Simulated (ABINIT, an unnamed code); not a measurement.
# NbInO4 (P2/c): one GW calculation in two programs, part 3 of 3

Aim: repeat a many-body step on NbInO4 (P2/c) in a second program.

ABINIT 10.8.3 and the unnamed code; LDA and many-body steps on it, plane waves. Known limits of the many-body steps: not at the basis limit; no spin-orbit coupling; coarse k mesh.

So far. Step 6 (ABINIT, norm-conserving, contour deformation): Against G0W0 in ABINIT (2×2×2 mesh, 232 bands, screening to 141.5 eV, Godby-Needs plasmon pole), the gap moves by −0.052 eV. Step 7 (unnamed code, norm-conserving, Godby-Needs plasmon pole): Against G0W0 in ABINIT (2×2×2 mesh, 232 bands, screening to 141.5 eV, Godby-Needs plasmon pole), the gap moves by +0.038 eV.

**8. The unnamed code, PAW, contour deformation**

This step: G0W0 on LDA, plane waves, PAW.

input.yaml reads:

```yaml
crystal:
  lattice:
    - [4.8355, 0.0, 0.0]
    - [0.0, 5.7709, 0.0]
    - [-0.1014445258, 0.0, 5.1429996119]
  atoms:
    - { symbol: Nb, position: [0.0, 0.1779, 0.25] }
    - { symbol: Nb, position: [0.0, 0.8221, 0.75] }
    - { symbol: In, position: [0.5, 0.6825, 0.25] }
    - { symbol: In, position: [0.5, 0.3175, 0.75] }
    - { symbol: O, position: [0.26, 0.618, 0.901] }
    - { symbol: O, position: [0.74, 0.618, 0.599] }
    - { symbol: O, position: [0.74, 0.382, 0.099] }
    - { symbol: O, position: [0.26, 0.382, 0.401] }
    - { symbol: O, position: [0.217, 0.898, 0.438] }
    - { symbol: O, position: [0.783, 0.898, 0.062] }
    - { symbol: O, position: [0.783, 0.102, 0.562] }
    - { symbol: O, position: [0.217, 0.102, 0.938] }
kpoints:
  mp_grid: { grid: [2, 2, 2] }
hamiltonian:
  xc: lda
scf:
  occupations: { method: fixed }
gw:
  n_empty_bands: 174
  ecut_chi: 141.5
  qp_bands: [v2, c2]
  qp_kpoints: [[0.5, 0.0, 0.0], [0.0, 0.5, 0.0], [0.0, 0.0, 0.0]]
  screening: { model: contour_deformation }
```

Launch:

```console
> dft run input.yaml --threads 16 --pin off --max-ram 29491MiB --backend cpu --events-out ev --progress --plain --runs-dir out
```

Numbers of over 12 decimals in the logs are rounded to 6 here.

Log:

```text
[...]
Crystal: 12 atoms, lattice volume = 143.516 Å³
Basis set: ecut = 420 eV, 2809 PW (Γ)
Bands: 62, of which v1, the nominal top of the filled ones, is band 50 counted from 1 (49 counted from 0)
Symmetry: 4 space group operations
[...]
k-points: 8
[...]
SCF iter   1: F=—  HF=-24249.180651 eV  |F-HF|=—  |Δ(HF+E_count)|=         —  Δρ=1.96e-2  dr2=4.79e-1  ethr=1.77e-3  ⟨swp⟩=5.0  Hψ=1745  notcnv=0  defer=75
[...]
SCF iter   8: F=-24249.062597 eV  HF=-24249.062597 eV  |F-HF|=7.31e-10  |Δ(HF+E_count)|=   1.35e-7  Δρ=4.14e-6  dr2=3.42e-8  ethr=1.00e-10  ⟨swp⟩=9.6  Hψ=1688  notcnv=0
SCF 1 converged in 8 iterations: F = -24249.062597 eV  dr2 = 3.42e-8
[...]
NSCF: frozen V_eff on 8 k-points
G₀W₀ screening: q 1/8
[... further progress lines ...]
[...]
SCF converged after 8 iterations
Free energy (F): -24249.062597 eV
[...]
Internal energy: -24249.062597 eV  (E = F + TS)
E sigma→0 (E₀):  -24249.062597 eV
Fermi energy:    8.609157 eV
[...]
--- Band table (eV; the first three rows and the last of 8) ---
  k-point 0: bands = [... 46 lower, 8.0880, 8.0884, 8.4508, 8.4863, 12.1120, 12.5436, 12.7273, 12.7576, ... 8 higher]
  k-point 1: bands = [... 46 lower, 8.1918, 8.1918, 8.3854, 8.3854, 11.9692, 11.9692, 12.6915, 12.6915, ... 8 higher]
  k-point 2: bands = [... 46 lower, 8.0270, 8.0737, 8.2561, 8.5686, 11.9296, 12.7230, 12.9317, 13.0524, ... 8 higher]
  k-point 7: bands = [... 46 lower, 7.8051, 7.8051, 8.3081, 8.3081, 12.5643, 12.5643, 12.6710, 12.6710, ... 8 higher]
--- G₀W₀: contour deformation, 6 samples at zero and on the imaginary axis and 1 off it, 8 q-points, 174 empty bands' worth ---
[...]
0    49      8.4508   -25.9633     5.0747   -20.8582  0.7330     8.4205     8.4205  root
     0    50      8.4863   -26.0243     5.1613   -20.8126  0.7318     8.4360     8.4360  root
     0    51     12.1120   -13.4723    -4.4026   -19.4530  0.7807    13.7254    13.6901  root
     0    52     12.5436   -13.5910    -4.2051   -19.3102  0.7829    14.0897    14.0577  root
     2    49      8.2561   -25.6595     5.0430   -20.5529  0.7313     8.1924     8.1925  root
     2    50      8.5686   -26.5559     4.9590   -21.5886  0.7392     8.5602     8.5602  root
     2    51     11.9296   -13.2117    -4.8753   -19.7006  0.7818    13.5827    13.5432  root
     2    52     12.7230   -13.1217    -4.8443   -19.5733  0.7752    14.3730    14.3302  root
     4    49      8.3579   -25.8227     5.1590   -20.6014  0.7296     8.2956     8.2957  root
     4    50      8.6092   -26.1963     5.2059   -20.9339  0.7322     8.5526     8.5527  root
     4    51     12.5248   -13.8115    -5.0716   -20.5526  0.7660    14.2457    14.1943  root
     4    52     12.5694   -13.5914    -4.7511   -19.9683  0.7695    14.2399    14.1952  root
```

Elapsed: 13 s, on 16 threads of Arm Neoverse V2, shared host; peak memory 1.3 GiB; 2.9 min of CPU time.

Numbers from this step:

```yaml
g0w0_gap_on_the_points_computed: 4.983 eV
starting_gap_on_the_mesh: 3.320 eV
z_at_the_valence_top: 0.7392
z_at_the_conduction_bottom: 0.7818
k_of_the_valence_top: 0, -0.5, 0
k_of_the_conduction_bottom: 0, -0.5, 0
gap_by_the_linearised_equation: 5.022 eV
```

Against G0W0 in ABINIT (2×2×2 mesh, 232 bands, screening to 141.5 eV, contour deformation), the gap moves by +0.015 eV.

**9. The unnamed code, norm-conserving, contour deformation**

This step: G0W0 on LDA, plane waves, norm-conserving pseudopotentials.

input.yaml: that of step 8 with these lines changed.

```diff
@@ -22,2 +22,3 @@
   xc: lda
+  pseudopotentials: { kind: nc, accuracy: stringent }
 scf:
@@ -30 +31,4 @@
   screening: { model: contour_deformation }
+  pair_densities: pseudo
+basis:
+  ecutwfc: 1142.88
```

Log:

```text
[...]
Crystal: 12 atoms, lattice volume = 143.516 Å³
Basis set: ecut = 1142.88 eV, 12583 PW (Γ)
Bands: 70, of which v1, the nominal top of the filled ones, is band 58 counted from 1 (57 counted from 0)
Symmetry: 4 space group operations
[...]
k-points: 8
[...]
2    59     12.9084   -10.8552    -4.6968   -16.9610  0.7816    14.3467    14.3173  root
     2    60     13.7036   -10.8557    -4.6702   -16.9231  0.7750    15.1322    15.1008  root
     4    57      9.3432   -25.0149     5.2418   -19.4888  0.7294     9.0574     9.0589  root
     4    58      9.5932   -25.3138     5.2888   -19.7409  0.7322     9.3078     9.3091  root
     4    59     13.5033   -11.3132    -4.8815   -17.6255  0.7658    14.9705    14.9341  root
     4    60     13.5494   -11.2979    -4.5773   -17.2752  0.7694    14.9815    14.9494  root
[key lines of the parts left out:]
SCF converged after 10 iterations
Free energy (F): -17850.020474 eV
Fermi energy:    9.593206 eV
```

Wall time 23 s (16 threads); peak memory 3.2 GiB.

Numbers from this step:

```yaml
g0w0_gap_on_the_points_computed: 5.008 eV
starting_gap_on_the_mesh: 3.315 eV
k_of_the_valence_top: -0.5, 0, 0
k_of_the_conduction_bottom: 0, -0.5, 0
gap_by_the_linearised_equation: 5.039 eV
```

Against G0W0 in ABINIT (2×2×2 mesh, 232 bands, screening to 141.5 eV, contour deformation), the gap moves by +0.040 eV.

**10. The runs together**

Times are wall times on the hardware named with each run, good to a factor of about two. A run's time includes the screening step that it read.

```csv
run,mesh,bands,screening cutoff (eV),DFT gap (eV),gap on the mesh (eV),direct (eV),ε∞ used,time
"ABINIT, norm-conserving, Godby-Needs plasmon pole",2×2×2,232,141.5,3.324,5.020,5.020,5.40,-
"ABINIT, norm-conserving, contour deformation",2×2×2,232,141.5,3.324,4.968,4.970,5.49,-
"unnamed code, norm-conserving, Godby-Needs plasmon pole",2×2×2,232,141.5,3.315,5.058,-,5.30,19 s
"unnamed code, PAW, contour deformation",2×2×2,224,141.5,3.320,4.983,-,5.33,13 s
"unnamed code, norm-conserving, contour deformation",2×2×2,232,141.5,3.315,5.008,-,5.30,23 s
```

**11. Summary of results**

```
ABINIT, norm-conserving, Godby-Needs plasmon pole : 5.020 eV
ABINIT, norm-conserving, contour deformation      : 4.968 eV
unnamed code, norm-conserving, Godby-Needs plasmon pole : 5.058 eV
unnamed code, PAW, contour deformation                  : 4.983 eV
unnamed code, norm-conserving, contour deformation      : 5.008 eV
known limits                                      : not at the basis limit; no spin-orbit coupling; coarse k mesh
```

**Reading.** The unnamed code, norm-conserving, Godby-Needs plasmon pole lies +0.038 eV from ABINIT, norm-conserving, Godby-Needs plasmon pole; the starts differ by −0.008 eV and the shifts by +0.047 eV. The unnamed code solves the quasiparticle equation for its root while ABINIT linearises it; linearised, the unnamed code gives 5.068 eV, +0.048 eV from ABINIT. The unnamed code, PAW, contour deformation lies +0.015 eV from ABINIT, norm-conserving, contour deformation; the starts differ by −0.003 eV and the shifts by +0.018 eV. The unnamed code solves the quasiparticle equation for its root while ABINIT linearises it; linearised, the unnamed code gives 5.023 eV, +0.055 eV from ABINIT. The unnamed code, norm-conserving, contour deformation lies +0.040 eV from ABINIT, norm-conserving, contour deformation; the starts differ by −0.008 eV and the shifts by +0.049 eV. The unnamed code solves the quasiparticle equation for its root while ABINIT linearises it; linearised, the unnamed code gives 5.039 eV, +0.071 eV from ABINIT. Rows with PAW differ in potentials and in the treatment of core-valence exchange; only pairs with norm-conserving files and the same frequency model test the programs themselves. The unnamed code builds its density on the GW mesh itself and its time holds the whole chain; ABINIT read a density from a denser mesh. Bands and cutoff are finite, so the gap is not at the basis limit. The miss can reach some tenths of an eV and take either sign; the mesh is an error of its own. In the G0W0 runs levels were corrected at 3 k points alone, so a gap called «on the mesh» is the least over those, and an edge elsewhere would be missed. A denser mesh or path gives a starting gap of 3.25 eV: the GW mesh misses a band edge, so its gaps are not the fundamental one. The 2×2×2 mesh is coarse for this cell (its supercell is 10 Å along the shortest edge). The RPA ε∞ on it, from the LDA start, is 5.09, 5.27 and 5.53; such meshes misread the long-range screening, most where the gap is narrow. The many-body steps are scalar-relativistic: spin-orbit coupling is not in them.

[Paths, hosts, dates, memory and timing lines, banners, echoed tables and standing remarks are left out of the program output.]

[Logs are printed without paths, hosts, clocks, repeated set-up lines and the standing remarks that a program may print on its own settings, such as how far it seeks lower states.]

[Runs of the session that timed out or met a known fault of the program may be left out.]

[Hosts, paths, dates, database ids (printed as entryN), source tags and the programs' standing remarks are cut or masked in the printed files.]

[G0W0 gaps are taken among the corrected bands and points alone; a level outside them can change the order at an edge.]

[Where the unnamed code stands beside ABINIT at settings called matched, ABINIT's density can come from a denser mesh and the files from another edition; pairs whose starting gaps differed by over 0.03 eV were left out, so agreement reads better than it is.]
